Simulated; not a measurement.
**Cost against accuracy in the optics of TeMoS (model structure)**

Settings are changed, step by step, from a base run on TeMoS (model structure). The structure is a model built here, which may or may not match a known phase.

Calculated with an electronic-structure code; DFT, PBE, plane-wave PAW, default files, scalar-relativistic, independent-particle optical response without local fields.

### 1. The structure

The cell holds 3 atoms: 1 Te, 1 Mo and 1 S. Cell: a = 3.392 Å, b = 3.392 Å, c = 30.487 Å, α = 90.0°, β = 90.0°, γ = 120.0°. All Se replaced by Te in a single layer of MoSeS. Vacuum lies along c. The height across the vacuum is the one that the program set for its solve, not the one typed.

### 2. Relaxation

Spectra hang on bond lengths, so the cell is first brought to its minimum.

This step: DFT, PBE, plane-wave PAW, default files, scalar-relativistic, relaxation.

Input file input.yaml:

```yaml
crystal:
  lattice:
    - [3.39153674, 0.0, 0.0]
    - [-1.69576837, 2.93715698, 0.0]
    - [0.0, 0.0, 19.20653151]
  atoms:
    - { symbol: Te, position: [0.66666667, 0.33333333, 0.41295691] }
    - { symbol: Mo, position: [0.0, 0.0, 0.50465581] }
    - { symbol: S, position: [0.66666667, 0.33333333, 0.58704309] }
  periodic: [true, true, false]
kpoints:
  mp_grid: { grid: [9, 9, 1] }
scf:
  occupations: { method: fermi_dirac, width: 0.05 }
hamiltonian:
  xc: pbe
  pseudopotentials: { kind: paw }
output:
  forces: true
  stress: true
relax:
  f_tol: 0.02
  max_steps: 50
  cell: {}
```

Launch:

```console
$ dft run input.yaml --threads 4 --pin off --max-ram 8192MiB --backend cpu --events-out ev --progress --plain --runs-dir out
```

Numbers of over 12 decimals in the logs are rounded to 6 here.

Log:

```text
[...]
F+E_penalty+E_count = -12839.56966986 eV   max|allowed force component| = 4.619e-4 eV/Å   (the final SCF, on the basis selected at the relaxed cell)
  cell:  # Å, volume = 299.3498 Å³
    - [3.367174, -9.016046817541278e-19, 0]
    - [-1.683587, 2.916058, 0]
    - [0, 0, 30.487183]
  atoms:
    - { symbol: Te, position: [0.666667, 0.333333, 0.258247] }
    - { symbol: Mo, position: [5.2103951021365715e-17, 2.4671622953265834e-17, 0.320693] }
    - { symbol: S, position: [0.666667, 0.333333, 0.368974] }
[key lines of the parts left out:]
SCF converged after 7 iterations
Free energy (F): -12839.569670 eV
Fermi energy:    -4.617436 eV
P = ½ c Tr σ = -0.0013 N/m
```

Run time: 8.3 s. Hardware: 4 threads of Intel Xeon 6975P-C (Granite Rapids), shared host; peak memory 0.66 GiB.

With the open boundary the program solves in a cell lengthened to 30.5 Å along the normal; volumes below are of that cell.

The steps of the relaxation:

```tsv
step	energy less that of the first step (eV)	largest force component (eV/Å)	volume (Å³)
1	0.0000	3.0417	303.70
2	0.0729	2.2557	301.87
3	-0.1860	0.2690	303.42
4	-0.1915	0.0819	299.04
5	-0.1918	0.0263	299.31
6	-0.1919	0.0005	299.35
7*	-0.1917	0.0005	299.35
```

Relaxation steps marked * repeat the geometry before them on a plane-wave basis chosen anew for their cell, so energy and pressure can jump there. Relaxation step 2 was tried and not accepted.

Forces are held to the 6 operations that the run works with; a distortion that breaks them can't arise in this run.

```tsv
cell as run	before	after	change
a (Å)	3.392	3.367	-0.7 %
b (Å)	3.392	3.367	-0.7 %
```

The atoms that moved most (Å, along periodic axes as changes of fractional coordinates times the final cell, across vacuum about the mean position):

```tsv
atom	dx	dy	dz	length
Mo2	0.000	0.000	0.084	0.084
Te1	0.000	0.000	-0.058	0.058
S3	0.000	0.000	-0.026	0.026
```

The relaxed structure:

```xyz
3
Lattice="3.3672 0.0000 0.0000 -1.6836 2.9161 0.0000 0.0000 0.0000 30.4872" Properties=species:S:1:pos:R:3
Te    1.6836    0.9720    7.8732
Mo    0.0000    0.0000    9.7770
S     1.6836    0.9720   11.2490
```

The relaxation ends with a largest force component of 4.6e-4 eV/Å.

### 3. Spectrum

The spectrum is a sum over vertical transitions between filled and empty bands at the fixed density, so many empty bands are needed.

This step: DFT, PBE, plane-wave PAW, default files, scalar-relativistic, independent-particle optical response without local fields.

Input file input.yaml:

```yaml
crystal:
  lattice:
    - [3.367173944, 0.0, 0.0]
    - [-1.683586972, 2.9160581745, 0.0]
    - [0.0, 0.0, 30.4871834033]
  atoms:
    - { symbol: Te, position: [0.6666666667, 0.3333333333, 0.258246725] }
    - { symbol: Mo, position: [0.0, 0.0, 0.3206928729] }
    - { symbol: S, position: [0.6666666667, 0.3333333333, 0.3689741153] }
  periodic: [true, true, false]
kpoints:
  mp_grid: { grid: [9, 9, 1] }
scf:
  occupations: { method: fixed }
hamiltonian:
  xc: pbe
  pseudopotentials: { kind: paw }
output:
  optics:
    e_range: [0, 15]
    de: 0.05
    sigma: 0.05
    nscf_kmesh: { grid: [18, 18, 1] }
    bands: { spectra_wanted_up_to: 15 }
```

Log:

```text
[...]
Crystal: 3 atoms, lattice volume = 299.350 Å³
Basis set: ecut = 420 eV, 5897 PW (Γ)
Bands: 22, of which v1, the nominal top of the filled ones, is band 18 counted from 1 (17 counted from 0)
[...]
k-points: 12 of 81 (time reversal used)
[...]
SCF 1 converged in 11 iterations: F = -12839.569688 eV  dr2 = 4.82e-12
[...]
SCF converged after 11 iterations
Free energy (F): -12839.569688 eV
[...]
Fermi energy:    -5.112418 eV
[...]
(head of the table of spectra)
# eps_inf(xx yy zz) = 5.001408 5.001408 2.869971
# eps_inf_bands = all
# eps_inf_summed_bands(xx yy zz) = 4.982404 4.982404 2.852291
# eps_inf_completed(xx yy zz) = 5.001408 5.001408 2.869971
# k_sum = mesh_cells
# eps2_relative_error = 0.0014
# eps_inf_relative_error = 0.0038
# f_sum_n_eff(xx yy zz) = 23.730062 23.730062 23.959586 of n_electrons = 36.000000
# f_sum_n_eff_momentum_only(xx yy zz) = 20.168293 20.168293 20.320101
# n_bands = 74
# n_bands_set_by = photon_energy
# valid_up_to_ev = 21.731306
# evaluated_top_ev = 84.850000
# all_electron_strengths = true
# band_completion = completed
# lanczos_steps = 7
# wanted_up_to_ev = 15.000000
# change_inside_cells = 0.0004 (estimated)
```

The job ended after 30 s (4 threads; peak memory 1.4 GiB).

Numbers from this step:

- static polarisability along x: 9.708 Å
- onset (0.5 % absorbance, or the direct gap if higher): 1.402 eV
- strongest absorbance peak: 3.454 eV
- peak absorbance: 26.07 %
- least direct gap on the mesh: 1.402 eV
- bands summed: 74
- spectra valid up to: 21.73 eV
- program's estimate of the k-sum error in Im epsilon: 0.14 %
- electrons in the f-sum: 23.73

The absorbance of the free sheet, E ∥ x or y has structure finer than the step of the table below, so its rows give means over 0.5 eV, whole bins alone (the curve runs from 0 to 15 eV). Peaks (eV: height): 1.90: 16.9, 2.70: 23.8, 3.15: 24.5, 3.45: 26.1, 4.15: 20.0, 5.30: 18.8, 8.85: 14.8.

Table of absorbance of the free sheet, E ∥ x or y by photon energy; means over each step:

photon energy (eV), absorbance of the free sheet, E ∥ x or y (%) and a bar:
```
      1.0        0.0 
      1.5        5.0 #######
      2.0       10.1 ###############
      2.5       17.8 ##########################
      3.0       19.4 #############################
      3.5       20.2 ##############################
      4.0       15.0 ######################
      4.5       13.7 ####################
      5.0       13.7 ####################
      5.5       15.4 #######################
      6.0       11.7 #################
      6.5        7.0 ##########
      7.0        8.1 ############
      7.5        8.5 #############
      8.0        8.0 ############
      8.5       10.3 ###############
      9.0       13.9 #####################
      9.5       12.9 ###################
     10.0       11.4 #################
     10.5       11.6 #################
     11.0       10.5 ###############
     11.5       10.2 ###############
     12.0        9.7 ##############
     12.5        7.9 ############
     13.0        8.1 ############
     13.5        7.7 ###########
     14.0        7.1 ###########
     14.5        6.3 #########
```

### 4. Spin-orbit coupling

Spin-orbit coupling splits p, d and f bands, most on heavy atoms, and doubles the states to solve for.

This step: DFT, PBE, plane-wave PAW, default files, with spin-orbit coupling, independent-particle optical response without local fields.

Changes to input.yaml since step 3:

```diff
@@ -16,3 +16,6 @@
   xc: pbe
-  pseudopotentials: { kind: paw }
+  pseudopotentials: { kind: paw_fr }
+magnetization:
+  noncollinear: true
+  spin_orbit: true
 output:
```

Log:

```text
[...]
Crystal: 3 atoms, lattice volume = 299.350 Å³
Basis set: ecut = 420 eV, 5897 PW (Γ)
Bands: 44, of which v1, the nominal top of the filled ones, is band 36 counted from 1 (35 counted from 0)
[...]
k-points: 12 of 81 (time reversal used)
[...]
SCF 1 converged in 18 iterations: F = -12843.452374 eV  dr2 = 3.03e-12
[...]
SCF converged after 18 iterations
Magnetization: |M| = 0.0000 μB,  M = (+0.0000, +0.0000, +0.0000) μB
[...]
Free energy (F): -12843.452374 eV
[...]
Fermi energy:    -5.101994 eV
[...]
(head of the table of spectra)
# eps_inf(xx yy zz) = 5.021867 5.021867 2.868891
# eps_inf_bands = all
# eps_inf_summed_bands(xx yy zz) = 5.002553 5.002553 2.850892
# eps_inf_completed(xx yy zz) = 5.021867 5.021867 2.868891
# k_sum = mesh_cells
# eps2_relative_error = 0.0010
# eps_inf_relative_error = 0.0038
# f_sum_n_eff(xx yy zz) = 23.619347 23.619347 23.848686 of n_electrons = 36.000000
# f_sum_n_eff_momentum_only(xx yy zz) = 20.128851 20.128851 20.280527
# n_bands = 146
# n_bands_set_by = photon_energy
# valid_up_to_ev = 21.559387
# evaluated_top_ev = 84.700000
# all_electron_strengths = true
# band_completion = completed
# lanczos_steps = 7
# wanted_up_to_ev = 15.000000
# change_inside_cells = 0.0004 (estimated)
```

Run time: 3.7 min. Hardware: 4 threads; peak memory 3.3 GiB; 13 min of CPU time.

This step gave:

```
static polarisability along x                         : 9.757 Å
onset (0.5 % absorbance, or the direct gap if higher) : 1.290 eV
strongest absorbance peak                             : 2.651 eV
peak absorbance                                       : 24.21 %
least direct gap on the mesh                          : 1.290 eV
bands summed                                          : 146
spectra valid up to                                   : 21.56 eV
program's estimate of the k-sum error in Im epsilon   : 0.1 %
electrons in the f-sum                                : 23.62
```

The absorbance of the free sheet has structure finer than the step of the table below, so its rows give means over 0.5 eV, whole bins alone (the curve runs from 0 to 15 eV). Peaks (eV: height): base run 1.90: 16.9, 2.70: 23.8, 3.15: 24.5, 3.45: 26.1, 4.15: 20.0, 5.30: 18.8, 8.85: 14.8; spin-orbit coupling 1.90: 14.1, 2.65: 24.2, 3.35: 23.4, 4.15: 18.1, 5.50: 17.4, 7.55: 10.6, 8.90: 14.9.

The runs together. Table of absorbance of the free sheet by photon energy; means over each step:

```tsv
photon energy (eV)	base run (%)	spin-orbit coupling (%)
0.5	0	0
1.0	0	0.0205
1.5	4.97	5.19
2.0	10.1	10.5
2.5	17.8	18.2
3.0	19.4	18.5
3.5	20.2	19.9
4.0	15.0	15.1
4.5	13.7	13.6
5.0	13.7	13.8
5.5	15.4	15.6
6.0	11.7	11.6
6.5	6.99	7.24
7.0	8.14	8.10
7.5	8.47	8.56
8.0	8.03	8.06
8.5	10.3	10.2
9.0	13.9	13.6
9.5	12.9	12.8
10.0	11.4	11.6
10.5	11.6	11.6
11.0	10.5	10.6
11.5	10.2	10.2
12.0	9.72	9.77
12.5	7.90	7.92
13.0	8.13	8.17
13.5	7.69	7.69
14.0	7.13	7.23
14.5	6.30	6.30
```

The static polarisability goes from 9.71 to 9.76 Å, the least direct gap goes from 1.40 to 1.29 eV, the onset goes from 1.40 to 1.29 eV and the strongest peak, at 3.45 eV before, now lies at 2.65 eV (another peak of like height takes the lead), at 7.4 times the base run's time.

### 5. Uniaxial strain, x +4.0 %

Deforming the cell changes overlaps and with them gaps and oscillator strengths.

This step: DFT, PBE, plane-wave PAW, default files, scalar-relativistic, independent-particle optical response without local fields.

Input file input.yaml:

```yaml
crystal:
  lattice:
    - [3.5018609018, 0.0, 0.0]
    - [-1.7509304509, 2.9160581745, 0.0]
    - [0.0, 0.0, 30.4871834033]
  atoms:
    - { symbol: Te, position: [0.6666666667, 0.3333333333, 0.258246725] }
    - { symbol: Mo, position: [0.0, 0.0, 0.3206928729] }
    - { symbol: S, position: [0.6666666667, 0.3333333333, 0.3689741153] }
  periodic: [true, true, false]
kpoints:
  mp_grid: { grid: [9, 9, 1] }
scf:
  occupations: { method: fixed }
hamiltonian:
  xc: pbe
  pseudopotentials: { kind: paw }
output:
  optics:
    e_range: [0, 15]
    de: 0.05
    sigma: 0.05
    nscf_kmesh: { grid: [16, 16, 1] }
    bands: { spectra_wanted_up_to: 15 }
```

Log:

```text
[...]
Crystal: 3 atoms, lattice volume = 311.324 Å³
Basis set: ecut = 420 eV, 6077 PW (Γ)
Bands: 22, of which v1, the nominal top of the filled ones, is band 18 counted from 1 (17 counted from 0)
[...]
k-points: 25 of 81 (time reversal used)
[...]
SCF 1 converged in 14 iterations: F = -12839.513495 eV  dr2 = 3.32e-13
[...]
SCF converged after 14 iterations
Free energy (F): -12839.513495 eV
[...]
Fermi energy:    -5.067771 eV
[...]
(head of the table of spectra)
# eps_inf(xx yy zz) = 5.227825 5.074821 2.849370
# eps_inf_bands = all
# eps_inf_summed_bands(xx yy zz) = 5.209257 5.056334 2.832083
# eps_inf_completed(xx yy zz) = 5.227825 5.074821 2.849370
# k_sum = mesh_cells
# eps2_relative_error = 0.0016
# eps_inf_relative_error = 0.0038
# f_sum_n_eff(xx yy zz) = 23.708493 23.696360 23.893670 of n_electrons = 36.000000
# f_sum_n_eff_momentum_only(xx yy zz) = 20.129327 20.143748 20.276433
# n_bands = 76
# n_bands_set_by = photon_energy
# valid_up_to_ev = 21.833422
# evaluated_top_ev = 84.700000
# all_electron_strengths = true
# band_completion = completed
# lanczos_steps = 7
# wanted_up_to_ev = 15.000000
# change_inside_cells = 0.0005 (estimated)
```

It took 57 s on 4 threads; peak memory 2 GiB; 3.7 min of CPU time.

Read-outs, printed or worked out from the files:

```
static polarisability along x                         : 10.26 Å
onset (0.5 % absorbance, or the direct gap if higher) : 1.263 eV
strongest absorbance peak                             : 2.297 eV
peak absorbance                                       : 26.60 %
least direct gap on the mesh                          : 1.263 eV
bands summed                                          : 76
spectra valid up to                                   : 21.83 eV
program's estimate of the k-sum error in Im epsilon   : 0.16 %
electrons in the f-sum                                : 23.71
```

The atoms keep their fractional positions in the strained cell; they aren't relaxed.

The static polarisability goes from 9.71 to 10.3 Å, the least direct gap goes from 1.40 to 1.26 eV, the onset goes from 1.40 to 1.26 eV and the strongest peak, at 3.45 eV before, now lies at 2.30 eV, at 1.9 times the base run's time.

### 6. Another setting tried

In this try the input is made faulty on purpose, to show what that does.

Changes to input.yaml since step 5:

```diff
@@ -2,4 +2,4 @@
   lattice:
-    - [3.5018609018, 0.0, 0.0]
-    - [-1.7509304509, 2.9160581745, 0.0]
+    - [3.367173944, 0.0, 0.0]
+    - [-1.683586972, 2.9160581745, 0.0]
     - [0.0, 0.0, 30.4871834033]
@@ -14,2 +14,3 @@
   occupations: { method: fixed }
+  max_iter: 60
 hamiltonian:
@@ -22,3 +23,4 @@
     sigma: 0.05
-    nscf_kmesh: { grid: [16, 16, 1] }
+    nscf_kmesh: { grid: [1, 1, 1] }
     bands: { spectra_wanted_up_to: 15 }
+    kdotp_interpolation: "off"
```

Log:

```text
[...]
Crystal: 3 atoms, lattice volume = 299.350 Å³
Basis set: ecut = 420 eV, 5897 PW (Γ)
Bands: 22, of which v1, the nominal top of the filled ones, is band 18 counted from 1 (17 counted from 0)
Symmetry: 6 space group operations
[...]
k-points: 12 of 81 (time reversal used)
[...]
SCF iter   1: F=—  HF=-12839.563524 eV  |F-HF|=—  |Δ(HF+E_count)|=         —  Δρ=2.59e-3  dr2=2.50e-2  ethr=1.77e-3  ⟨swp⟩=8.0  Hψ=1506  notcnv=0  defer=22
[...]
SCF iter  11: F=-12839.569688 eV  HF=-12839.569688 eV  |F-HF|=2.18e-11  |Δ(HF+E_count)|=  1.82e-11  Δρ=3.40e-8  dr2=4.82e-12  ethr=1.00e-12  ⟨swp⟩=11.0  Hψ=1791  notcnv=0
SCF 1 converged in 11 iterations: F = -12839.569688 eV  dr2 = 4.82e-12
[...]
NSCF: frozen V_eff on 1 k-points
WARN: output.optics: on 2 of the rows wanted, those up to 15.000 eV, the energy-loss function is not bounded in the bands left out, and is left empty along some axis. In full: what the bands over the 74 summed would add to eps1, eps2 and the energy-loss function is held between a lower and an upper bound (18 Lanczos steps). eps1, eps2 and their loss function (loss_summed_bands) are given on every row as the summed ba [...]
SCF converged after 11 iterations
Free energy (F): -12839.569688 eV
[...]
Internal energy: -12839.569688 eV  (E = F + TS)
E sigma→0 (E₀):  -12839.569688 eV
Fermi energy:    -5.112418 eV
[...]
--- Band table (eV; the first three rows and the last of 12) ---
  k-point 0: bands = [... 14 lower, -7.6490, -6.1724, -6.1724, -5.1124, -2.6683, -2.6683, -1.6364, -1.6364]
  k-point 1: bands = [... 14 lower, -7.5298, -6.4113, -6.3070, -5.1929, -2.8786, -2.6041, -2.5693, -1.8290]
  k-point 2: bands = [... 14 lower, -7.8118, -6.8853, -6.3860, -5.6424, -3.6996, -2.9351, -2.6837, -1.7610]
  k-point 11: bands = [... 14 lower, -8.5993, -8.2784, -7.2281, -5.5126, -4.1105, -3.0361, -2.3802, -1.0900]
```

Run time: 2.9 s. Hardware: 4 threads; peak memory 0.61 GiB.

The run finished. A setting was moved off its sound value on purpose, so it serves as a test and not as the result.

The fault put into the input: one k-point with the interpolation off (output.optics.kdotp_interpolation = "off" and output.optics.nscf_kmesh.grid = [1, 1, 1]).

The cure is to go back to the base run's input.

The static polarisability goes from 9.71 to 8.33 Å and the least direct gap goes from 1.40 to 2.44 eV, in 9.6 % of the base run's time.

The runs together. The absorbance of the free sheet by photon energy; read off at these points:

```tsv
photon energy (eV)	sound run (%)	this run (%)
1.00	0	0
1.50	5.99	0
2.00	9.61	0
2.50	18.3	26.9
2.70	23.8	0
3.00	17.5	0
3.15	24.5	0
3.50	24.0	40.8
4.00	13.9	0
4.15	20.0	0
4.50	15.9	35.8
5.00	16.1	10.7
5.30	18.8	8.41
5.50	17.9	0
6.00	11.1	13.8
6.50	7.93	22.3
7.00	7.99	0.00939
7.50	10.2	4.62
8.00	6.93	0.414
8.50	8.92	12.4
9.00	13.5	25.7
9.30	12.6	48.3
9.50	13.0	8.8e-4
10.00	10.5	4.8e-4
10.50	11.4	0
11.00	10.9	1.39
11.50	10.7	-
12.00	9.66	-
12.50	8.10	-
13.00	8.62	-
13.50	7.70	-
14.00	6.87	-
14.50	6.26	-
15.00	5.33	-
```

(Continued in part 2 of 2.)

[Logs are printed without paths, hosts, clocks, repeated set-up lines and the standing remarks that a program may print on its own settings, such as how far it seeks lower states.]

[Hosts, paths, dates, database ids (printed as entryN), source tags and the programs' standing remarks are cut or masked in the printed files.]
